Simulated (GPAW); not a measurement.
# Near-edge structure at the Mo L₃ edge of LiMoO2 (R-3m), part 3 of 3

How does the Mo L₃ edge of LiMoO2 (R-3m) move when the bonds are compressed or stretched?

GPAW 26.7.0; X-ray absorption from dipole matrix elements to empty bands, plane-wave PAW LDA.

So far. Step 4 (Spectrum with XCH, Mo atom 1): The energy difference (zero at 2546 eV) isn't read as a photon energy: for so heavy an absorber the terms left out (core spin–orbit splitting, the hole's spin, the functional's error) amount to tens of eV or more. Step 6 (Spectrum with XCH, Mo atom 1): Against the first run the r.m.s. difference is 9 %. The highest intensity below 24 eV stays at 2.0 eV.

## 7. Supercell without a hole, the energy reference

Level of this step: plane-wave PAW DFT, LDA, self-consistent field (GPAW).

The cell changes for the next run, so it gets a reference energy of its own.

The cell differs from the one that the last finished run ended in (a 5.483 → 5.593 Å, b 5.483 → 5.593 Å, c 6.170 → 6.294 Å).

scf.py

```python
import numpy as np
from ase import Atoms
from ase.parallel import parprint, paropen
from gpaw import GPAW, PW, FermiDirac, Mixer, MixerDif, setup_paths
from gpaw.test import gen
setup_paths.insert(0, '.')
gen('Mo', name='nch2p', xcname='LDA', corehole=(2, 1, 0), write_xml=True)
from gpaw.mpi import world
world.barrier()

atoms = Atoms('Mo4O8Li4',
    cell=[[5.59338091, 0, 0],
     [2.79669046, -4.84400997, 0],
     [2.79669046, 1.61466999, -5.40280625]],
    scaled_positions=[[0, 0, 0],
     [0, 0.5, 0],
     [0.5, 0, 0],
     [0.5, 0.5, 0],
     [0.50721358, 0.24639321, 0.73917963],
     [0.50721358, 0.74639321, 0.73917963],
     [0.00721358, 0.24639321, 0.73917963],
     [0.00721358, 0.74639321, 0.73917963],
     [0.49278642, 0.75360679, 0.26082037],
     [0.49278642, 0.25360679, 0.26082037],
     [0.99278642, 0.75360679, 0.26082037],
     [0.99278642, 0.25360679, 0.26082037],
     [0, 0.5, 0.5],
     [0, 0, 0.5],
     [0.5, 0.5, 0.5],
     [0.5, 0, 0.5]],
    pbc=True)
atoms.calc = calc = GPAW(legacy_gpaw=True, mode=PW(500), xc='LDA', setups={0: 'nch2p'},
    kpts={'size': (5, 5, 5), 'gamma': True}, occupations=FermiDirac(0.1),
    charge=0, mixer=Mixer(0.1, 5, 50), maxiter=150,
    convergence={'density': 0.0001}, txt='scf.txt')
energy = atoms.get_potential_energy() + calc.get_reference_energy()
ef = calc.get_fermi_level()
out = dict(energy=energy, fermi=ef, forces=atoms.get_forces().tolist())
parprint(f'all-electron energy {energy:.4f} eV, Fermi level {ef:.4f} eV')
ev = np.array([[calc.get_eigenvalues(k, s) for k in range(len(calc.get_ibz_k_points()))] for s in range(calc.get_number_of_spins())])
out['homo'], out['lumo'], out['counts'] = ev[ev < ef].max(), ev[ev > ef].min(), sorted(set((ev < ef).sum((0, 2)).tolist()))
out['filled'] = (ev[:, 0] < ef).sum(1).tolist()
import json
with paropen('out.json', 'w') as f:
    json.dump(out, f)
```

Run with:

```console
OMP_NUM_THREADS=1 mpirun -n 2 gpaw python scf.py
```

Numbers of over 12 decimals in the logs are rounded to 6 here.

Output:

```text
Input parameters:
  convergence: {density: 0.0001}
  kpts: {gamma: True,
         size: (5, 5, 5)}
  maxiter: 150
  mixer: {backend: pulay,
          beta: 0.1,
          method: separate,
          nmaxold: 5,
          weight: 50}
  mode: {ecut: 500.0,
         name: pw}
  occupations: {fixmagmom: False,
                name: fermi-dirac,
                width: 0.1}
  setups: {0: nch2p}

Initialize ...

[...]
5s(1) :    -0.158732     0.977403
4p(6) :    -1.418343     0.336432
5p(0) :    -0.042684     0.983393
4d(5) :    -0.144545     0.664974
*d    :     0.855455
--------------------------------

Diagonalizing with gridspacing h=0.050

state   all-electron     PAW
-------------------------------
4s:      -2.366080    -2.366752
4p:      -1.418343    -1.419647
4d:      -0.144545    -0.146057
*f:                    0.066505
-------------------------------
all-electron energy -457235.0171 eV, Fermi level 9.1873 eV
[key lines of the parts left out:]
Converged after 20 iterations.
Dipole moment: (-0.000000, 0.000000, -0.000000) |e|*Ang
Free energy:   -134.137637
Fermi level: 9.18729
```

The job ended after 4.8 min (2 MPI ranks of Arm Neoverse V2, shared host; peak memory 0.5 GiB; 9.5 min of CPU time).

Reference energy: -457235.017 eV with the cores included.

## 8. Spectrum with XCH, Mo atom 1

Shorter bonds are expected to push antibonding states and scattering resonances up, and longer ones down; the cell is scaled to test that.

Changed against the first core-hole run: volume scale from 1 to 1.03.

xas.py

```python
import numpy as np
from ase import Atoms
from ase.parallel import parprint, paropen
from gpaw import GPAW, PW, FermiDirac, Mixer, MixerDif, setup_paths
from gpaw.test import gen
setup_paths.insert(0, '.')
gen('Mo', name='fch2p', xcname='LDA', corehole=(2, 1, 1), write_xml=True)
from gpaw.mpi import world
world.barrier()

atoms = Atoms('Mo4O8Li4',
    cell=[[5.59338091, 0, 0],
     [2.79669046, -4.84400997, 0],
     [2.79669046, 1.61466999, -5.40280625]],
    scaled_positions=[[0, 0, 0],
     [0, 0.5, 0],
     [0.5, 0, 0],
     [0.5, 0.5, 0],
     [0.50721358, 0.24639321, 0.73917963],
     [0.50721358, 0.74639321, 0.73917963],
     [0.00721358, 0.24639321, 0.73917963],
     [0.00721358, 0.74639321, 0.73917963],
     [0.49278642, 0.75360679, 0.26082037],
     [0.49278642, 0.25360679, 0.26082037],
     [0.99278642, 0.75360679, 0.26082037],
     [0.99278642, 0.25360679, 0.26082037],
     [0, 0.5, 0.5],
     [0, 0, 0.5],
     [0.5, 0.5, 0.5],
     [0.5, 0, 0.5]],
    pbc=True)
atoms.calc = calc = GPAW(legacy_gpaw=True, mode=PW(500), xc='LDA', setups={0: 'fch2p'},
    kpts={'size': (5, 5, 5), 'gamma': True}, occupations=FermiDirac(0.1),
    charge=-1, mixer=Mixer(0.1, 5, 50), maxiter=150,
    convergence={'density': 0.0001}, txt='scf.txt')
energy = atoms.get_potential_energy() + calc.get_reference_energy()
ef = calc.get_fermi_level()
out = dict(energy=energy, fermi=ef, forces=atoms.get_forces().tolist())
parprint(f'all-electron energy {energy:.4f} eV, Fermi level {ef:.4f} eV')
ev = np.array([[calc.get_eigenvalues(k, s) for k in range(len(calc.get_ibz_k_points()))] for s in range(calc.get_number_of_spins())])
out['homo'], out['lumo'], out['counts'] = ev[ev < ef].max(), ev[ev > ef].min(), sorted(set((ev < ef).sum((0, 2)).tolist()))
out['filled'] = (ev[:, 0] < ef).sum(1).tolist()

from ase.units import Ha
from gpaw.xas import dipole_matrix_elements
nb = int(calc.get_number_of_electrons() / 2) + 110
top, nb = nb, nb + 8 + nb // 12
nscf = calc.fixed_density(kpts={'size': (5, 5, 5), 'gamma': True}, nbands=nb,
    convergence={'bands': top, 'eigenstates': 1e-5}, maxiter=60, txt='nscf.txt')
cell = atoms.cell.array
ops = [cell.T @ U.T @ np.linalg.inv(cell.T) for U in nscf.wfs.kd.symmetry.op_scc]
E = np.arange(-6, 34, 0.1)
fwhm = np.interp(E, [4, 25], [1.78, 3.5])
Y, X, zero, highest = 0, 0, 1e9, 1e9
for spin in range(nscf.get_number_of_spins()):
    wfs = nscf.wfs
    A = dipole_matrix_elements(wfs.setups[0])
    eps = np.zeros((wfs.kd.nibzkpts, nb))
    d = np.zeros((3, A.shape[1], wfs.kd.nibzkpts, nb), complex)
    for kpt in wfs.kpt_u:
        if kpt.s == spin and 0 in kpt.P_ani:
            eps[kpt.k] = kpt.eps_n * Ha
            d[:, :, kpt.k] = (kpt.weight * wfs.nspins / 2) ** 0.5 * np.inner(A, kpt.P_ani[0])
    world.sum(eps)
    world.sum(d)
    T = np.einsum('amkn,bmkn->abkn', d, d.conj()).real
    T = sum(np.einsum('ai,ijkn,bj->abkn', R, T, R) for R in ops) / len(ops)
    empty = eps > ef
    zero, highest = min(zero, eps[empty].min()), min(highest, eps[:, top - 1].min())
    lines = [(eps, T, empty)] if spin == 0 else lines + [(eps, T, empty)]
for eps, T, empty in lines:
    f = np.einsum('aakn->akn', T).reshape(3, -1)
    x = eps.ravel() - zero
    w = np.interp(x, E, fwhm) / 2.35482
    g = np.exp(-0.5 * ((E[:, None] - x) / w) ** 2) / (w * (2 * np.pi) ** 0.5)
    Y = Y + (f * empty.ravel()) @ g.T
    X = X + (f * ~empty.ravel()) @ g.T
out.update(E=E.round(2).tolist(), xas=Y.tolist(), xes=X.tolist(), zero=zero, valid=highest - zero, nk=len(eps), nb=nb)
for i in range(0, len(E), 10):
    parprint(f'{E[i]:7.2f}', *(f'{v:10.3e}' for v in Y[:, i]))
import json
with paropen('out.json', 'w') as f:
    json.dump(out, f)
```

Run with:

```console
OMP_NUM_THREADS=1 mpirun -n 2 gpaw python xas.py
```

Output:

```text
Input parameters:
  charge: -1
  convergence: {density: 0.0001}
  kpts: {gamma: True,
         size: (5, 5, 5)}
  maxiter: 150
  mixer: {backend: pulay,
          beta: 0.1,
          method: separate,
          nmaxold: 5,
          weight: 50}
  mode: {ecut: 500.0,
         name: pw}
  occupations: {fixmagmom: False,
                name: fermi-dirac,
                width: 0.1}
  setups: {0: fch2p}

Initialize ...

[...]
*d    :     0.464782
--------------------------------

Diagonalizing with gridspacing h=0.050

state   all-electron     PAW
-------------------------------
4s:      -2.902441    -2.903099
4p:      -1.920775    -1.922004
4d:      -0.535218    -0.537058
*f:                   -0.026104
-------------------------------
all-electron energy -454688.7131 eV, Fermi level 9.0225 eV
[...]
32.00  6.584e-06  6.584e-06  7.072e-06
  33.00  6.494e-06  6.494e-06  7.044e-06
[key lines of the parts left out:]
Converged after 15 iterations.
Dipole moment: (-0.000000, -0.000000, 0.000000) |e|*Ang
Free energy:   -141.764086
Fermi level: 9.02249
```

It took 12 min on 2 MPI ranks; peak memory 1 GiB.

| E (eV) | first run | this run |
| --- | --- | --- |
| -2.0 | 0.00 | 0.00 |
| -1.0 | 0.05 | 0.06 |
| 0.0 | 0.64 | 0.76 |
| 1.0 | 3.68 | 4.18 |
| 2.0 | 6.78 | 6.76 |
| 3.0 | 3.27 | 2.81 |
| 4.0 | 0.55 | 0.42 |
| 5.0 | 0.11 | 0.10 |
| 6.0 | 0.14 | 0.16 |
| 7.0 | 0.20 | 0.20 |
| 8.0 | 0.21 | 0.21 |
| 9.0 | 0.25 | 0.25 |
| 10.0 | 0.27 | 0.27 |
| 11.0 | 0.27 | 0.28 |
| 12.0 | 0.32 | 0.35 |
| 13.0 | 0.44 | 0.48 |
| 14.0 | 0.54 | 0.57 |
| 15.0 | 0.59 | 0.57 |
| 16.0 | 0.53 | 0.48 |
| 17.0 | 0.42 | 0.38 |
| 18.0 | 0.35 | 0.35 |
| 19.0 | 0.36 | 0.38 |
| 20.0 | 0.41 | 0.42 |
| 21.0 | 0.44 | 0.45 |
| 22.0 | 0.44 | 0.45 |
| 23.0 | 0.45 | 0.46 |
| 24.0 | 0.47 | 0.49 |
| 25.0 | 0.50 | 0.53 |
| 26.0 | 0.55 | 0.58 |
| 27.0 | 0.59 | 0.62 |
| 28.0 | 0.62 | 0.64 |
| 29.0 | 0.62 | 0.62 |
| 30.0 | 0.59 | 0.57 |
| 31.0 | 0.53 | 0.51 |
| 32.0 | 0.47 | 0.46 |

The scaled spectrum changes by 8 % r.m.s. The highest intensity below 24 eV goes from 2.0 eV (6.78) to 1.8 eV (6.85).

The photon energy of the zero moves by +0.04 eV.

## 9. Reference energy of the supercell

The cell changes for the next run, so it gets a reference energy of its own.

The cell differs from the one that the last finished run ended in (a 5.593 → 5.700 Å, b 5.593 → 5.700 Å, c 6.294 → 6.414 Å).

Changes to scf.py since step 7:

```diff
@@ -11,5 +11,5 @@
 atoms = Atoms('Mo4O8Li4',
-    cell=[[5.59338091, 0, 0],
-     [2.79669046, -4.84400997, 0],
-     [2.79669046, 1.61466999, -5.40280625]],
+    cell=[[5.69994704, 0, 0],
+     [2.84997352, -4.93629894, 0],
+     [2.84997352, 1.64543298, -5.50574151]],
     scaled_positions=[[0, 0, 0],
```

Run with:

```console
OMP_NUM_THREADS=1 mpirun -n 2 gpaw python scf.py
```

Output:

```text
Input parameters:
  convergence: {density: 0.0001}
  kpts: {gamma: True,
         size: (5, 5, 5)}
  maxiter: 150
  mixer: {backend: pulay,
          beta: 0.1,
          method: separate,
          nmaxold: 5,
          weight: 50}
  mode: {ecut: 500.0,
         name: pw}
  occupations: {fixmagmom: False,
                name: fermi-dirac,
                width: 0.1}
  setups: {0: nch2p}

Initialize ...

[...]
<dir> UserWarning: Initial realspace grid (30,30,35) inconsistent with symmetries.
  warnings.warn(
<dir> UserWarning: Using symmetrized grid: (35,35,35).

  warnings.warn('Using symmetrized grid: ({},{},{}).\n'.format(*N_c))
<dir> UserWarning: Initial realspace grid (30,30,35) inconsistent with symmetries.
  warnings.warn(
<dir> UserWarning: Using symmetrized grid: (35,35,35).

  warnings.warn('Using symmetrized grid: ({},{},{}).\n'.format(*N_c))
all-electron energy -457233.8978 eV, Fermi level 8.3965 eV
[key lines of the parts left out:]
Converged after 17 iterations.
Dipole moment: (0.000000, -0.000000, -0.000000) |e|*Ang
Free energy:   -133.023920
Fermi level: 8.39650
```

Run time: 3.4 min. Hardware: 2 MPI ranks; peak memory 0.45 GiB.

Reference energy: -457233.898 eV with the cores included.

## 10. Spectrum with XCH, Mo atom 1

Shorter bonds are expected to push antibonding states and scattering resonances up, and longer ones down; the cell is scaled to test that.

Changed against the first core-hole run: volume scale from 1 to 1.09.

Changes to xas.py since step 8:

```diff
@@ -11,5 +11,5 @@
 atoms = Atoms('Mo4O8Li4',
-    cell=[[5.59338091, 0, 0],
-     [2.79669046, -4.84400997, 0],
-     [2.79669046, 1.61466999, -5.40280625]],
+    cell=[[5.69994704, 0, 0],
+     [2.84997352, -4.93629894, 0],
+     [2.84997352, 1.64543298, -5.50574151]],
     scaled_positions=[[0, 0, 0],
@@ -45,3 +45,3 @@
 from gpaw.xas import dipole_matrix_elements
-nb = int(calc.get_number_of_electrons() / 2) + 110
+nb = int(calc.get_number_of_electrons() / 2) + 115
 top, nb = nb, nb + 8 + nb // 12
```

Run with:

```console
OMP_NUM_THREADS=1 mpirun -n 2 gpaw python xas.py
```

Output:

```text
Input parameters:
  charge: -1
  convergence: {density: 0.0001}
  kpts: {gamma: True,
         size: (5, 5, 5)}
  maxiter: 150
  mixer: {backend: pulay,
          beta: 0.1,
          method: separate,
          nmaxold: 5,
          weight: 50}
  mode: {ecut: 500.0,
         name: pw}
  occupations: {fixmagmom: False,
                name: fermi-dirac,
                width: 0.1}
  setups: {0: fch2p}

Initialize ...

[...]
warnings.warn('Using symmetrized grid: ({},{},{}).\n'.format(*N_c))
<dir> UserWarning: Initial realspace grid (30,30,35) inconsistent with symmetries.
  warnings.warn(
<dir> UserWarning: Using symmetrized grid: (35,35,35).

  warnings.warn('Using symmetrized grid: ({},{},{}).\n'.format(*N_c))
all-electron energy -454687.5263 eV, Fermi level 8.2350 eV
[...]
32.00  6.843e-06  6.843e-06  7.388e-06
  33.00  7.140e-06  7.140e-06  7.666e-06
[key lines of the parts left out:]
Converged after 15 iterations.
Dipole moment: (0.000000, -0.000000, -0.000000) |e|*Ang
Free energy:   -140.582621
Fermi level: 8.23499
```

The job ended after 9.8 min (2 MPI ranks; peak memory 0.83 GiB).

| E (eV) | first run | this run |
| --- | --- | --- |
| -2.0 | 0.00 | 0.00 |
| -1.0 | 0.05 | 0.07 |
| 0.0 | 0.64 | 1.06 |
| 1.0 | 3.68 | 5.12 |
| 2.0 | 6.78 | 6.47 |
| 3.0 | 3.27 | 2.05 |
| 4.0 | 0.55 | 0.26 |
| 5.0 | 0.11 | 0.12 |
| 6.0 | 0.14 | 0.18 |
| 7.0 | 0.20 | 0.20 |
| 8.0 | 0.21 | 0.22 |
| 9.0 | 0.25 | 0.25 |
| 10.0 | 0.27 | 0.27 |
| 11.0 | 0.27 | 0.31 |
| 12.0 | 0.32 | 0.43 |
| 13.0 | 0.44 | 0.55 |
| 14.0 | 0.54 | 0.57 |
| 15.0 | 0.59 | 0.51 |
| 16.0 | 0.53 | 0.41 |
| 17.0 | 0.42 | 0.34 |
| 18.0 | 0.35 | 0.36 |
| 19.0 | 0.36 | 0.40 |
| 20.0 | 0.41 | 0.45 |
| 21.0 | 0.44 | 0.46 |
| 22.0 | 0.44 | 0.48 |
| 23.0 | 0.45 | 0.50 |
| 24.0 | 0.47 | 0.55 |
| 25.0 | 0.50 | 0.59 |
| 26.0 | 0.55 | 0.63 |
| 27.0 | 0.59 | 0.66 |
| 28.0 | 0.62 | 0.64 |
| 29.0 | 0.62 | 0.59 |
| 30.0 | 0.59 | 0.53 |
| 31.0 | 0.53 | 0.49 |
| 32.0 | 0.47 | 0.49 |

Against the first run the r.m.s. difference is 23 %. A shift of -0.2 eV leaves 8 %. The highest intensity below 24 eV goes from 2.0 eV (6.78) to 1.6 eV (6.99).

The photon energy of the zero moves by +0.11 eV.

## 11. The volumes side by side

| volume | nearest distance (Å) | shift of the zero (eV) | maximum 1 (eV above own zero) | maximum 2 (eV above own zero) | maximum 3 (eV above own zero) |
| --- | --- | --- | --- | --- | --- |
| 0.97 | 2.101 | -0.05 | 2.0 | 15.4 | 29.0 |
| 1 | 2.122 | +0.00 | 2.0 | 15.0 | 28.6 |
| 1.03 | 2.143 | +0.04 | 1.8 | 14.4 | 28.0 |
| 1.09 | 2.184 | +0.11 | 1.6 | 13.6 | 27.2 |

The curves, each shifted by its zero's change so that they share one photon-energy axis, counted from the zero at V × 1:

```csv
E (eV),V × 0.97,V × 1,V × 1.03,V × 1.09
-2.0,0.00,0.00,0.00,0.00
-1.0,0.05,0.05,0.05,0.05
0.0,0.60,0.64,0.70,0.85
1.0,3.40,3.68,3.98,4.59
2.0,6.68,6.78,6.78,6.71
3.0,3.56,3.27,3.00,2.49
4.0,0.67,0.55,0.47,0.33
5.0,0.12,0.11,0.11,0.11
6.0,0.13,0.14,0.16,0.17
7.0,0.20,0.20,0.20,0.20
8.0,0.21,0.21,0.21,0.22
9.0,0.24,0.25,0.25,0.25
10.0,0.27,0.27,0.26,0.27
11.0,0.27,0.27,0.28,0.30
12.0,0.30,0.32,0.35,0.42
13.0,0.40,0.44,0.48,0.54
14.0,0.51,0.54,0.57,0.58
15.0,0.58,0.59,0.57,0.52
16.0,0.57,0.53,0.49,0.42
17.0,0.46,0.42,0.38,0.35
18.0,0.37,0.35,0.35,0.35
19.0,0.36,0.36,0.37,0.40
20.0,0.40,0.41,0.42,0.44
21.0,0.43,0.44,0.44,0.46
22.0,0.44,0.44,0.45,0.47
23.0,0.43,0.45,0.46,0.50
24.0,0.44,0.47,0.49,0.54
25.0,0.47,0.50,0.53,0.58
26.0,0.52,0.55,0.57,0.63
27.0,0.56,0.59,0.62,0.65
28.0,0.60,0.62,0.64,0.64
29.0,0.62,0.62,0.62,0.60
30.0,0.60,0.59,0.57,0.54
31.0,0.55,0.53,0.51,0.50
32.0,0.48,0.47,0.46,0.49
```

## 12. Results

```
absorber and edge             : Mo L₃, atom 1 of the ground-state input (counted from 1)
surroundings                  : 6 O at 2.12 Å (distorted octahedral, site symmetry -3m)
highest intensity below 24 eV : 2.0 eV above the zero, height 6.78
```

**Reading.** From V × 0.97 to V × 1.09 the nearest distance grows by 0.083 Å and the zero moves by +0.16 eV. Above their own zero, the maxima move from 2.0 to 1.6 eV, from 15.4 to 13.6 eV and from 29.0 to 27.2 eV. The Mo L₃ edge of atom 1, with 6 O at 2.12 Å (distorted octahedral, site symmetry -3m), has its highest intensity of the first 24 eV at 2.0 eV above the zero, 6.8 times the mean level of the first 20 eV (Gaussian full width 1.78 eV up to 4 eV, rising linearly to 3.5 eV at 25 eV). At the Mo L₃ edge of atom 1 polarisation matters most near 2.0 eV, where the curves differ by 1.3 on this scale. Only the L₃ part is meant: spin–orbit coupling of the core level isn't computed and the L₂ copy isn't added. The script folds with a Gaussian, whereas the core hole's own line is a Lorentzian, so the onset is too steep and the first peak too high. The primitive cell holds an odd number of electrons, so a spin-paired run has to come out metallic; that is right for a metal, but some such compounds are magnetic or distorted insulators. The holes are only 5.5 Å apart, so the shape is probably not converged with cell size; no larger cell was run here. The mesh is coarse (0.31 Å⁻¹ between points), so small maxima may be mesh ripples. The structure is a computed Materials Project entry and may be a hypothetical form.

[Banner, clock and machine lines of the logs are left out without a mark of their own.]

[Logs are printed without paths, hosts, clocks, repeated set-up lines and the standing remarks that a program may print on its own settings, such as how far it seeks lower states.]

[Hosts, paths, dates, database ids (printed as entryN), source tags and the programs' standing remarks are cut or masked in the printed files.]

[Lists of maxima count a maximum above −3 eV only where it reaches 4 % of the highest in the window and stands out from its surroundings by 2 % of it (1.5 % where it reaches 55 %); shoulders and weaker maxima are passed over, and of the rest the first, up to two pre-edge ones and the few strongest are named.]
